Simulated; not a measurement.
**ZnCo3C: exchange against strain, a fit and a prediction**

How does one exchange coupling of ZnCo3C follow strain? One row of the series is withheld as a test of the fit.

Method: PBEsol; plane-wave spin-polarised DFT, collinear, PAW, exchange couplings from one run's states; PAW set soft_1.

In doubt: couplings from runs with rigid moments are approximate, which bears on exchange couplings and what follows from them.

## 1. Starting point

It takes space group Pm-3m (No. 221, cubic). Conventional cell: a = 3.727 Å, b = 3.727 Å, c = 3.727 Å, α = 90.00°, β = 90.00°, γ = 90.00°. Zn has 12 Co at 2.64 Å nearest. Nearest to Co lie 2 C at 1.86 Å and 4 Zn at 2.64 Å and 8 Co at 2.64 Å. Nearest to C lie 6 Co at 1.86 Å. Farther neighbours are not listed.

## 2. The reference run

The input, input.yaml:

```yaml
crystal:
  lattice:
    - [3.72695436, 0.0, 0.0]
    - [0.0, 3.72695436, 0.0]
    - [0.0, 0.0, 3.72695436]
  atoms:
    - { symbol: Zn, position: [0.0, 0.0, 0.0] }
    - { symbol: Co, position: [0.0, 0.5, 0.5], spin: 0.3 }
    - { symbol: Co, position: [0.5, 0.5, 0.0], spin: 0.3 }
    - { symbol: Co, position: [0.5, 0.0, 0.5], spin: 0.3 }
    - { symbol: C, position: [0.5, 0.5, 0.5] }
magnetization:
  spin_polarized: true
kpoints:
  mp_grid: { grid: [10, 10, 10] }
  band_path:
    path:
      - [0.0, 0.0, 0.0]
      - [0.0, 0.5, 0.0]
      - [0.5, 0.5, 0.0]
      - [0.0, 0.0, 0.0]
      - [0.5, 0.5, 0.5]
      - [0.0, 0.5, 0.0]
      - [0.5, 0.5, 0.5]
    npoints: 11
hamiltonian:
  xc: pbesol
  pseudopotentials: { kind: paw, paw: { folder: soft_1 }, xc_functional: pbe }
scf:
  occupations: { method: fermi_dirac, width: 0.1 }
  lower_state_search: "off"
output:
  write_bands: true
  eigenstates:
    nscf_kmesh: { grid: [10, 10, 10] }
    top_band: c68
    exchange_couplings: { magnetic: [{ species: Co }], moments: rigid }
checkpoint:
  read: ground.run
```

Command:

```sh
$ dft run input.yaml --threads 4 --pin off --max-ram 8192MiB --backend cpu --events-out ev --progress --plain --runs-dir out
```

Numbers of over 12 decimals in the logs are rounded to 6 here.

Log:

```text
[...]
k-point 0 ↑: bands = [... 30 lower, 15.3122, 15.3122, 15.8840, 15.8840, 15.8840, 16.0889, 19.7888, 20.8947, ... 3 higher]
  k-point 1 ↑: bands = [... 30 lower, 15.2887, 15.2964, 15.8841, 15.9527, 15.9527, 16.0462, 19.7303, 20.6929, ... 3 higher]
  k-point 2 ↑: bands = [... 30 lower, 15.2198, 15.2548, 15.8844, 15.9217, 16.1590, 16.1590, 19.6703, 20.4787, ... 3 higher]
  k-point 55 ↓: bands = [... 30 lower, 14.7325, 15.8736, 15.8736, 16.3311, 16.3311, 16.3311, 18.6765, 18.6765, ... 3 higher]
[key lines of the parts left out:]
SCF converged after 3 iterations
Magnetization: 0.8989 μB (33.9495 up, 33.0505 down)
Free energy (F): -18806.937086 eV
Fermi energy:    16.059288 eV
```

Wall time 31 s (4 threads of Arm Neoverse V1, shared host); peak memory 0.61 GiB; 2 min of CPU time.

The state is ferromagnetic, the couplings are taken by the formula for rigid moments, and E = −Σ J_ij e_i·e_j over ordered pairs of unit vectors. The series follows the Co–Co pairs at 2.64 Å that are the strongest in this run. The other runs scale the cell and the atoms with it by 1 + ε, without relaxing, and converge the same order anew.

## 3. The series

| strain ε (%) | J (meV) | mean-field temperature (K) | largest moment (μB) | cheapest rotation on the mesh | gap |
| --- | --- | --- | --- | --- | --- |
| -2 | 0.5913 | 32.5 | 0.23 | not negative | none |
| -1 | ? | ? | ? | ? | ? |
| 0 | 0.9528 | 44.9 | 0.31 | not negative | none |
| +1 | 1.102 | 46.8 | 0.35 | not negative | none |
| +2 | 1.247 | 48.6 | 0.38 | negative | none |
| +4 | 1.638 | 59.2 | 0.48 | negative | none |

Not in the table, since the run failed, left the order or spin state, lacked empty bands or strained the cell another way: isotropic strain -4 % (J = 0.0659 meV, largest moment 0.0749 μB). The cheapest rotation is the lowest energy of a small turn of the moments; a negative one marks a state that is not the lowest by its couplings. Wanted: J at strain ε = -1 %.

## 4. The fit

J is a net of several terms, and no law is assured; as a first guess try a power of the distance, |J| ∝ d^(−n), a straight line of ln|J| against ln(1 + ε): ln|J| = a + b ln(1 + ε), with n = −b.

| x = ln(1 + ε) | y = ln\|J\| | x − x̄ | y − ȳ | fit |
| --- | --- | --- | --- | --- |
| -0.02020 | -0.5254 | -0.0300 | -0.573 | -0.4562 |
| 0 | -0.04835 | -0.00975 | -0.0959 | -0.1165 |
| 0.009950 | 0.09713 | 2.0e-4 | 0.0496 | 0.05081 |
| 0.01980 | 0.2207 | 0.0100 | 0.173 | 0.2165 |
| 0.03922 | 0.4935 | 0.0295 | 0.446 | 0.5430 |

With x̄ = 0.009754 and ȳ = 0.04751, least squares gives b = Σ(x − x̄)(y − ȳ)/Σ(x − x̄)² = 16.82 and a = ȳ − b x̄ = -0.1165. At x = -0.01005 the line gives y = -0.2855, so J = 0.752 meV.

## 5. Outcome

| Item | Value |
| --- | --- |
| J predicted by the fit | 0.752 meV |
| J of the withheld run | 0.787 meV |
| mean-field temperature of the withheld run | 40.3 K |
| largest moment of the withheld run | 0.276 μB |
| its cheapest rotation and gap | not negative, none |

In words: The fit predicts 0.752 meV, and the withheld run gave 0.787 meV: a miss of 4.5 %. The line holds the rows used within 8 % of J. No exponent is read from so poor a fit. In 2 of the 6 runs the program gave no Tyablikov temperature (state not lowest). Where the cheapest rotation is negative the state is not the lowest by its own couplings, or nearly so, and the mean-field temperature can be that of another order; the fit is made on J alone. At constrained moments the reference run gives 1.05 meV for these pairs.

To bear in mind: Computed site moments are counted inside spheres whose size follows the cell. Couplings at rigid moments can miss size and sign. Atoms were strained with the cell and not relaxed. Temperatures are mean-field values for classical spins, which lie above the model's own transition. Against total energies, removing the moments altogether costs 2.4 meV a magnetic atom in free energy at this smearing and 6.5 meV at zero width, no more than the order of the 5.8 meV that disordering costs in the model, so a model of fixed moments is doubtful. The cell is a computed entry of a database, at its computed volume; whether it is the phase that this substance takes at low temperature was not checked, so the results belong to this structure alone. The program's own search for lower states was off in the run that this rests on.

[Logs and program files are shortened in this print: banners, set-up blocks, solver, clock and traceback lines can be left out without a mark of their own.]

[Logs are printed without paths, hosts, clocks, repeated set-up lines and the standing remarks that a program may print on its own settings, such as how far it seeks lower states.]

[Hosts, paths, dates, database ids (printed as entryN), source tags and the programs' standing remarks are cut or masked in the printed files.]

[Where a cell is said to come from a database of computed structures, the database is the Materials Project.]
